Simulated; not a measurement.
# Free carriers and the phonons of HfS2 (P-3m1), part 2 of 2

Aim: how far do free carriers move the optical modes of HfS2 (P-3m1)?

DFT PBE+D3(BJ), scalar-relativistic, plane waves, PAW; PAW set soft_1.

So far: Set-up; Bringing the structure to rest.

**3. Tight relaxation**

Phonons need small forces and stress, so the relaxation is finished with tight tolerances on 9×9×6 k points.

input.yaml

```yaml
crystal:
  lattice:
    - [3.6064567072, 0.0, 0.0]
    - [-1.8032283536, 3.1232831261, 0.0]
    - [0.0, 0.0, 5.7711749051]
  atoms:
    - { symbol: S, position: [0.6666666667, 0.3333333333, 0.7476813128] }
    - { symbol: S, position: [0.3333333333, 0.6666666667, 0.2523186872] }
    - { symbol: Hf, position: [0.0, 0.0, 0.0] }
kpoints:
  mp_grid: { grid: [9, 9, 6] }
hamiltonian:
  xc: pbe
  dispersion: d3bj
  pseudopotentials: { kind: paw, paw: { folder: soft_1 } }
scf:
  occupations: { method: fixed }
output:
  forces: true
  stress: true
  eigenvalues: true
relax:
  adjacent_minimum: "off"
  f_tol: 0.001
  max_steps: 60
  cell: { stress_tol: 0.01 }
```

Launch:

```
> dft run input.yaml --threads 4 --pin off --max-ram 16384MiB --backend cpu --events-out ev --progress --plain --runs-dir out
```

Numbers of over 12 decimals in the logs are rounded to 6 here.

The log of the run:

```text
[...]
Crystal: 3 atoms, lattice volume = 65.006 Å³
Basis set: ecut = 420 eV, 1243 PW (Γ), exchange–correlation on 50×50×80 points (8 copies of the dense FFT grid, shifted against one another)
Bands: 23, of which v1, the nominal top of the filled ones, is band 19 counted from 1 (18 counted from 0)
Symmetry: 12 space group operations
[...]
k-points: 62 of 486
[...]
--- Relaxed structure (3 steps of the walk, 3 accepted, 1 SCFs on fresh bases) ---
[...]
cell:  # Å, volume = 64.9549 Å³
    - [3.606043, 0, -3.1329135190270113e-19]
    - [-1.803021, 3.122924, 1.5664567595135535e-19]
    - [-5.013394960409355e-19, 0, 5.767927]
  atoms:
    - { symbol: S, position: [0.666667, 0.333333, 0.747524] }
    - { symbol: S, position: [0.333333, 0.666667, 0.252476] }
    - { symbol: Hf, position: [0, 0, 0] }
[key lines of the parts left out:]
SCF converged after 9 iterations
Free energy (F): -17532.006476 eV
Fermi energy:    9.063648 eV
P = ⅓ Tr σ = 0.0056 GPa (0.056 kbar)
```

It took 6.2 s on 4 threads of Arm Neoverse V1, shared host; peak memory 0.42 GiB; 23 s of CPU time.

Little changed from the start: no atom moved by 0.005 Å and no cell edge by 0.1 %.

Numbers from this step:

| Quantity | Value |
| --- | --- |
| pressure | 0.005566 GPa |
| gap on the k-mesh | 0.8824 eV |
| volume per atom | 21.65 Å³ |

The largest force component left is 0.69 meV/Å and the pressure is 0.006 GPa, within the tolerances set. The cell now holds 21.65 Å³/atom.

**4. A member of the series: no carriers**

The cell of the neutral crystal is kept with no carriers. The bands are sampled on 26×26×12 points with Fermi-Dirac filling of 0.03 eV.

input.yaml, the sections that differ from step 3:

```yaml
crystal:
  lattice:
    - [3.6060425557, 0.0, 0.0]
    - [-1.8030212779, 3.1229244604, 0.0]
    - [0.0, 0.0, 5.7679269641]
  atoms:
    - { symbol: S, position: [0.6666666667, 0.3333333333, 0.7475242416] }
    - { symbol: S, position: [0.3333333333, 0.6666666667, 0.2524757584] }
    - { symbol: Hf, position: [0.0, 0.0, 0.0] }
kpoints:
  mp_grid: { grid: [26, 26, 12] }
scf:
  occupations: { method: fermi_dirac, width: 0.03 }
relax:
  adjacent_minimum: "off"
  f_tol: 0.001
  max_steps: 60
# hamiltonian, output: as in step 3
```

The log of the run:

```text
[...]
k-point 769: bands = [... 15 lower, 5.3431, 6.5801, 7.0762, 7.1435, 11.7094, 12.1820, 12.3124, 15.0991]
--- Relaxed structure (4 steps of the walk, 3 accepted, 0 SCFs on fresh bases) ---
  F+E_penalty+E_count = -17532.00736819 eV   max|allowed force component| = 1.646e-6 eV/Å
  atoms:
    - { symbol: S, position: [0.666667, 0.333333, 0.747498] }
    - { symbol: S, position: [0.333333, 0.666667, 0.252502] }
    - { symbol: Hf, position: [0, 0, 0.0] }
[key lines of the parts left out:]
SCF converged after 4 iterations
Free energy (F): -17532.007368 eV
Fermi energy:    9.489154 eV
P = ⅓ Tr σ = -0.0134 GPa (-0.134 kbar)
```

Run time: 54 s. Hardware: 4 threads; peak memory 1.1 GiB.

Hardly anything moved in the relaxation; the energy changed by under 0.2 meV an atom.

The largest force component left is 0.0016 meV/Å.

**5. Zone-centre modes of the member: no carriers**

The force constants come from the linear response of the density to a displacement.

The zone-centre modes follow for no carriers.

input.yaml, the sections that differ from step 4:

```yaml
crystal:
  lattice:
    - [3.6060425557, 0.0, 0.0]
    - [-1.8030212779, 3.1229244604, 0.0]
    - [0.0, 0.0, 5.7679269641]
  atoms:
    - { symbol: S, position: [0.6666666667, 0.3333333333, 0.7474983034] }
    - { symbol: S, position: [0.3333333333, 0.6666666667, 0.2525016966] }
    - { symbol: Hf, position: [0.0, 0.0, 0.0] }
output:
  eigenvalues: true
phonons:
  method: dfpt
# kpoints, hamiltonian, scf: as in step 4
# relax: removed
```

The log of the run:

```text
[...]
Crystal: 3 atoms, lattice volume = 64.955 Å³
Basis set: ecut = 420 eV, 1243 PW (Γ), exchange–correlation on 50×50×80 points (8 copies of the dense FFT grid, shifted against one another)
Bands: 23, of which v1, the nominal top of the filled ones, is band 19 counted from 1 (18 counted from 0)
Symmetry: 12 space group operations
k-points: 2121 of 8112 (irreducible under 2 space group operations, time reversal used)
[...]
SCF iter   1: F=—  HF=-17533.582533 eV  |F-HF|=—  |Δ(HF+E_count)|=         —  Δρ=6.16e-2  dr2=7.31e0  ethr=3.10e-3  ⟨swp⟩=6.1  Hψ=231692  notcnv=0
[...]
SCF iter  13: F=-17532.007368 eV  HF=-17532.007368 eV  |F-HF|=1.09e-11  |Δ(HF+E_count)|=  3.64e-11  Δρ=3.64e-8  dr2=8.86e-13  ethr=1.00e-12  ⟨swp⟩=7.5  Hψ=262733  notcnv=0
[...]
SCF 1 converged in 13 iterations: F = -17532.007368 eV  dr2 = 8.86e-13
[...]
DFPT response loops at Γ: preconditioner auto → Resta (q_TF=auto, 2.495 Å⁻¹)  ε∞=8.4 (no band partly filled); β = 1.00, the filter's whole step (`scf.mixing.beta` (0.50) is not read by the response loops at its default; to damp them type it under 1.00, their step now; it binds the ground state too); Broyden in place of MSR1
SCF converged after 13 iterations
Free energy (F): -17532.007368 eV
[...]
Internal energy: -17532.007368 eV  (E = F + TS)
E sigma→0 (E₀):  -17532.007368 eV
Fermi energy:    9.489154 eV
[...]
--- Band table (eV; the first three rows and the last of 2121) ---
  k-point 0: bands = [... 15 lower, 6.1554, 8.8857, 8.8857, 9.0634, 10.9142, 10.9142, 11.4663, 14.2203]
  k-point 1: bands = [... 15 lower, 6.1589, 8.8733, 8.8733, 8.9224, 10.9105, 10.9105, 11.5115, 14.2533]
  k-point 2: bands = [... 15 lower, 6.1688, 8.5591, 8.8397, 8.8397, 10.9002, 10.9002, 11.6043, 14.3457]
  k-point 2120: bands = [... 15 lower, 5.8965, 6.3675, 6.7030, 7.5379, 11.4010, 12.1576, 13.0113, 14.1954]
--- Phonons (Γ-DFPT): 4 representative perturbations + reference, on 2121 of 8112 k-points (Σ response iterations 14) ---
  k mesh reduced under 2 symmetry operations, with k and −k counted as one. Each operation leaves every solved perturbation unchanged. A smaller set is not used because it would not reduce the number of displacements times k-points to solve
  ASR residual: 6.161e-5 → 0.000e0 eV/Å²; symmetrization residual: 4.703e-5 eV/Å²
  pairwise dispersion correction: d3bj (s6 = 1.0, s8 = 0.7875, a1 = 0.4289, a2_bohr = 4.4407), with the weights of each atom's references fixed at the reference crystal's, and the forces and stress that the weights' published response gives there kept as a pressure on the atom's counted neighbours (hamiltonian.dispersion)
  ASR residual per site (eV/Å²): 4.65e-6 4.65e-6 6.16e-5
  Γ frequencies (cm⁻¹): 0.00 0.00 0.00 151.28 151.28 257.17 257.17 304.39 330.96
  non-analytic LO–TO correction: not included (Born effective charges unavailable; polar crystals: no LO–TO splitting at Γ)
```

Wall time 7.1 min (4 threads); peak memory 7.8 GiB.

In the SCF lines HF is the Harris–Foulkes energy and dr2 the Hartree energy of the density residual, in eV; the loop may stop once dr2 is under the threshold and the program's other checks hold. Hψ counts applications of the Hamiltonian.

Numbers from this step:

| Quantity | Value |
| --- | --- |
| sum-rule residual before enforcement | 6.16e-5 eV/Å² |
| point group | -3m |
| highest optical mode at the zone centre (no LO-TO term) | 331.0 cm⁻¹ |
| lowest optical zone-centre mode | 151.3 cm⁻¹ |

Without the LO-TO term. Patterns of degenerate modes are one choice out of their space. The modes at Γ (shares of kinetic energy by element, %):

```
mode  frequency (cm⁻¹)  symmetry  S %  Hf %
   1               0.0  acoustic   26    74
   2               0.0  acoustic   26    74
   3               0.0  acoustic   26    74
   4             151.3        Eu   74    26
   5             151.3        Eu   74    26
   6             257.2        Eg  100     0
   7             257.2        Eg  100     0
   8             304.4       A2u   74    26
   9             331.0       A1g  100     0
```

Displacements in mode 5 (151.3 cm⁻¹), the largest set to 1:
```
S1   1.00 -0.11  0.00
S2   1.00 -0.11  0.00
Hf3 -0.36  0.04  0.00
```

Displacements in mode 8 (304.4 cm⁻¹), the largest set to 1:
```
S1   0.00  0.00  1.00
S2   0.00  0.00  1.00
Hf3  0.00  0.00 -0.36
```

Without the LO-TO term the lowest optical mode is real, 151 cm⁻¹, and the highest lies at 331.0 cm⁻¹.

**6. Relaxation of a member: 15 × 10²⁰ holes per cm³**

The cell of the neutral crystal is kept with 15 × 10²⁰ holes per cm³, balanced by a uniform background. The bands are sampled on 26×26×12 points with Fermi-Dirac filling of 0.03 eV.

input.yaml, the sections that differ from step 5:

```yaml
crystal:
  lattice:
    - [3.6060425557, 0.0, 0.0]
    - [-1.8030212779, 3.1229244604, 0.0]
    - [0.0, 0.0, 5.7679269641]
  atoms:
    - { symbol: S, position: [0.6666666667, 0.3333333333, 0.7475242416] }
    - { symbol: S, position: [0.3333333333, 0.6666666667, 0.2524757584] }
    - { symbol: Hf, position: [0.0, 0.0, 0.0] }
total_charge: 0.097432
output:
  forces: true
  stress: true
  eigenvalues: true
relax:
  adjacent_minimum: "off"
  f_tol: 0.001
  max_steps: 60
# kpoints, hamiltonian, scf: as in step 5
# phonons: removed
```

The log of the run:

```text
[...]
Crystal: 3 atoms, lattice volume = 64.955 Å³
Basis set: ecut = 420 eV, 1243 PW (Γ), exchange–correlation on 50×50×80 points (8 copies of the dense FFT grid, shifted against one another)
Bands: 23, of which v1, the nominal top of the filled ones, is band 19 counted from 1 (18 counted from 0)
Symmetry: 12 space group operations
[...]
k-point 769: bands = [... 15 lower, 5.3488, 6.5757, 7.0554, 7.1227, 11.7248, 12.1840, 12.3119, 15.0990]
--- Relaxed structure (4 steps of the walk, 3 accepted, 0 SCFs on fresh bases) ---
  F+E_penalty+E_count = -17532.87106104 eV   max|allowed force component| = 1.726e-4 eV/Å
  atoms:
    - { symbol: S, position: [0.666667, 0.333333, 0.746985] }
    - { symbol: S, position: [0.333333, 0.666667, 0.253015] }
    - { symbol: Hf, position: [0, 0, 0.0] }
[key lines of the parts left out:]
SCF converged after 3 iterations
Free energy (F): -17532.871061 eV
Fermi energy:    8.725295 eV
P = ⅓ Tr σ = 0.1119 GPa (1.119 kbar)
```

It took 58 s on 4 threads; peak memory 1.1 GiB.

No atom moved by 0.005 Å in the relaxation.

The largest force component left is 0.17 meV/Å.

**7. Modes of this member: 15 × 10²⁰ holes per cm³**

The zone-centre modes follow for 15 × 10²⁰ holes per cm³.

input.yaml, the sections that differ from step 6:

```yaml
crystal:
  lattice:
    - [3.6060425557, 0.0, 0.0]
    - [-1.8030212779, 3.1229244604, 0.0]
    - [0.0, 0.0, 5.7679269641]
  atoms:
    - { symbol: S, position: [0.6666666667, 0.3333333333, 0.7469847202] }
    - { symbol: S, position: [0.3333333333, 0.6666666667, 0.2530152798] }
    - { symbol: Hf, position: [0.0, 0.0, 0.0] }
output:
  eigenvalues: true
phonons:
  method: dfpt
# total_charge, kpoints, hamiltonian, scf: as in step 6
# relax: removed
```

The log of the run:

```text
[...]
Crystal: 3 atoms, lattice volume = 64.955 Å³
Basis set: ecut = 420 eV, 1243 PW (Γ), exchange–correlation on 50×50×80 points (8 copies of the dense FFT grid, shifted against one another)
Bands: 23, of which v1, the nominal top of the filled ones, is band 19 counted from 1 (18 counted from 0)
Symmetry: 12 space group operations
k-points: 2121 of 8112 (irreducible under 2 space group operations, time reversal used)
[...]
k-point 2: bands = [... 15 lower, 6.1711, 8.5316, 8.8224, 8.8224, 10.9155, 10.9155, 11.6061, 14.3263]
  k-point 2120: bands = [... 15 lower, 5.8906, 6.3608, 6.6886, 7.5234, 11.4092, 12.1516, 13.0238, 14.1981]
[...]
ASR residual: 3.140e-5 → 0.000e0 eV/Å²; symmetrization residual: 4.499e-5 eV/Å²
[...]
ASR residual per site (eV/Å²): 6.07e-6 6.07e-6 3.14e-5
  Γ frequencies (cm⁻¹): 0.00 0.00 0.00 159.89 159.89 252.05 252.05 303.93 327.15
[...]
[key lines of the parts left out:]
SCF converged after 15 iterations
Free energy (F): -17532.871061 eV
Fermi energy:    8.725297 eV
```

The job ended after 6.8 min (4 threads; peak memory 7.9 GiB).

Numbers from this step:

```yaml
sum_rule_residual_before_enforcement: 3.14e-5 eV/Å²
highest_optical_mode_at_the_zone_centre_no_lo_to_term: 327.1 cm⁻¹
lowest_optical_zone_centre_mode: 159.9 cm⁻¹
```

Without the LO-TO term. Patterns of degenerate modes are one choice out of their space. Modes at Γ, with each element's share of the kinetic energy:

```
mode  frequency (cm⁻¹)  symmetry  S %  Hf %
   1               0.0  acoustic   26    74
   2               0.0  acoustic   26    74
   3               0.0  acoustic   26    74
   4             159.9        Eu   74    26
   5             159.9        Eu   74    26
   6             252.1        Eg  100     0
   7             252.1        Eg  100     0
   8             303.9       A2u   74    26
   9             327.1       A1g  100     0
```

Without the LO-TO term the lowest optical mode is real, 160 cm⁻¹, and the highest lies at 327.1 cm⁻¹.

Between step 5 and this run (carriers -15 × 10²⁰ cm⁻³) the value for the lowest optical zone-centre mode moves from 151 cm⁻¹ to 160 cm⁻¹ (+6 %).

**8. A check on a coarser mesh: 2 × 10²⁰ holes per cm³**

To see what the mesh is worth, the run for 2 × 10²⁰ holes per cm³ is repeated on 21×21×10 points.

input.yaml, the sections that differ from step 7:

```yaml
crystal:
  lattice:
    - [3.6060425557, 0.0, 0.0]
    - [-1.8030212779, 3.1229244604, 0.0]
    - [0.0, 0.0, 5.7679269641]
  atoms:
    - { symbol: S, position: [0.6666666667, 0.3333333333, 0.7474081003] }
    - { symbol: S, position: [0.3333333333, 0.6666666667, 0.2525918997] }
    - { symbol: Hf, position: [0.0, 0.0, 0.0] }
total_charge: 0.012991
kpoints:
  mp_grid: { grid: [21, 21, 10] }
# hamiltonian, scf, output, phonons: as in step 7
```

The log of the run:

```text
[...]
Crystal: 3 atoms, lattice volume = 64.955 Å³
Basis set: ecut = 420 eV, 1243 PW (Γ), exchange–correlation on 50×50×80 points (8 copies of the dense FFT grid, shifted against one another)
Bands: 23, of which v1, the nominal top of the filled ones, is band 19 counted from 1 (18 counted from 0)
Symmetry: 12 space group operations
k-points: 1166 of 4410 (irreducible under 2 space group operations, time reversal used)
[...]
k-point 2: bands = [... 15 lower, 6.1751, 8.3716, 8.8206, 8.8206, 10.8974, 10.8974, 11.6404, 14.3922]
  k-point 1165: bands = [... 15 lower, 6.3091, 6.5702, 7.0094, 7.6388, 11.4413, 11.5832, 13.0863, 14.3211]
[...]
ASR residual: 6.112e-5 → 0.000e0 eV/Å²; symmetrization residual: 4.439e-5 eV/Å²
[...]
ASR residual per site (eV/Å²): 4.95e-6 4.95e-6 6.11e-5
  Γ frequencies (cm⁻¹): 0.00 0.00 0.00 152.08 152.08 256.30 256.30 305.10 330.70
[...]
[key lines of the parts left out:]
SCF converged after 15 iterations
Free energy (F): -17532.124910 eV
Fermi energy:    8.985433 eV
```

The job ended after 4.1 min (4 threads; peak memory 4.5 GiB; 16 min of CPU time).

Numbers from this step:

```yaml
sum_rule_residual_before_enforcement: 6.11e-5 eV/Å²
highest_optical_mode_at_the_zone_centre_no_lo_to_term: 330.7 cm⁻¹
lowest_optical_zone_centre_mode: 152.1 cm⁻¹
```

The highest mode comes at 330.7 cm⁻¹, against 330.7 cm⁻¹ on 26×26×12 points.

**9. A check on a coarser mesh: 10 × 10²⁰ holes per cm³**

To see what the mesh is worth, the run for 10 × 10²⁰ holes per cm³ is repeated on 21×21×10 points.

input.yaml, the sections that differ from step 8:

```yaml
crystal:
  lattice:
    - [3.6060425557, 0.0, 0.0]
    - [-1.8030212779, 3.1229244604, 0.0]
    - [0.0, 0.0, 5.7679269641]
  atoms:
    - { symbol: S, position: [0.6666666667, 0.3333333333, 0.7471500435] }
    - { symbol: S, position: [0.3333333333, 0.6666666667, 0.2528499565] }
    - { symbol: Hf, position: [0.0, 0.0, 0.0] }
total_charge: 0.064955
# kpoints, hamiltonian, scf, output, phonons: as in step 8
```

The log of the run:

```text
[...]
Crystal: 3 atoms, lattice volume = 64.955 Å³
Basis set: ecut = 420 eV, 1243 PW (Γ), exchange–correlation on 50×50×80 points (8 copies of the dense FFT grid, shifted against one another)
Bands: 23, of which v1, the nominal top of the filled ones, is band 19 counted from 1 (18 counted from 0)
Symmetry: 12 space group operations
k-points: 1166 of 4410 (irreducible under 2 space group operations, time reversal used)
[...]
k-point 2: bands = [... 15 lower, 6.1762, 8.3563, 8.8120, 8.8120, 10.9058, 10.9058, 11.6417, 14.3824]
  k-point 1165: bands = [... 15 lower, 6.3101, 6.5691, 7.0008, 7.6270, 11.4447, 11.5829, 13.0926, 14.3229]
[...]
ASR residual: 4.622e-5 → 0.000e0 eV/Å²; symmetrization residual: 4.434e-5 eV/Å²
[...]
ASR residual per site (eV/Å²): 3.29e-5 3.29e-5 4.62e-5
  Γ frequencies (cm⁻¹): 0.00 0.00 0.00 156.21 156.21 253.29 253.29 305.77 328.87
[...]
[key lines of the parts left out:]
SCF converged after 11 iterations
Free energy (F): -17532.586506 eV
Fermi energy:    8.811611 eV
```

Run time: 4 min. Hardware: 4 threads; peak memory 4.5 GiB.

Numbers from this step:

| Quantity | Value |
| --- | --- |
| sum-rule residual before enforcement | 4.62e-5 eV/Å² |
| highest optical mode at the zone centre (no LO-TO term) | 328.9 cm⁻¹ |
| lowest optical zone-centre mode | 156.2 cm⁻¹ |

The highest mode comes at 328.9 cm⁻¹, against 328.9 cm⁻¹ on 26×26×12 points.

**10. All members side by side**

The members are set side by side, also those not shown above.

Electrons count positive and holes negative; without the LO-TO term; modes are tracked from the neutral crystal by their patterns, and those within 0.3 cm⁻¹ of each other stand once; the cell of the neutral crystal is kept and the atoms are relaxed where symmetry leaves them free; all runs use 26×26×12 k points and Fermi-Dirac smearing of 0.03 eV. Optical modes along the series:

```
carriers (10²⁰ cm⁻³)  mode 4 Eu (cm⁻¹)  mode 6 Eg (cm⁻¹)  mode 8 A2u (cm⁻¹)  mode 9 A1g (cm⁻¹)
                 -15             159.9             252.1              303.9              327.1
                 -10             156.3             253.4              305.6              328.9
                  -6             153.8             254.6                306              329.9
                  -4             152.9             255.4              305.6              330.3
                  -2             152.1             256.3              305.1              330.7
                  -1             151.7             256.7              304.8              330.8
                   0             151.3             257.2              304.4                331
```

**11. Results**

```yaml
members: 7
mode_that_changes_most_in_cm_minus1: mode 4 Eu
its_frequency_without_carriers: 151.28 cm⁻¹
its_frequency_at_minus_15_x_1e20_cm_minus3: 159.89 cm⁻¹
```

At 15 × 10²⁰ holes per cm³ the largest change in cm⁻¹ is that of mode 4 Eu, +8.61 cm⁻¹ from 151.28 cm⁻¹. At 2 and 10 × 10²⁰ cm⁻³ the coarser mesh moves the optical modes by up to 0.20 cm⁻¹, a measure of the error left by the mesh there. The response is adiabatic: the carriers follow the ions at once. Where they cannot, as for a zone-centre mode faster than their scattering, measured shifts differ, and line shapes are not given here. The background stands for dopants without their size, scattering or local bonds, and the cell is that of the neutral crystal, although carriers also change the volume at rest, which would shift the modes as well. In a polar crystal the carriers also screen the field of the longitudinal modes, often the largest effect; only modes without that field are treated here. These are harmonic frequencies of a static lattice, with warm electrons: anharmonic shifts, linewidths and thermal expansion are left out. Spin-orbit coupling is left out, which can matter for the heavy elements here. In the phonons the program holds the C6 weights of the dispersion term fixed, leaving out their change with coordination. Only the zone centre was solved, so an instability at another wavevector cannot show here.

[Logs are printed without paths, hosts, clocks, repeated set-up lines and the standing remarks that a program may print on its own settings, such as how far it seeks lower states.]

[Hosts, paths, dates, database ids (printed as entryN), source tags and the programs' standing remarks are cut or masked in the printed files.]
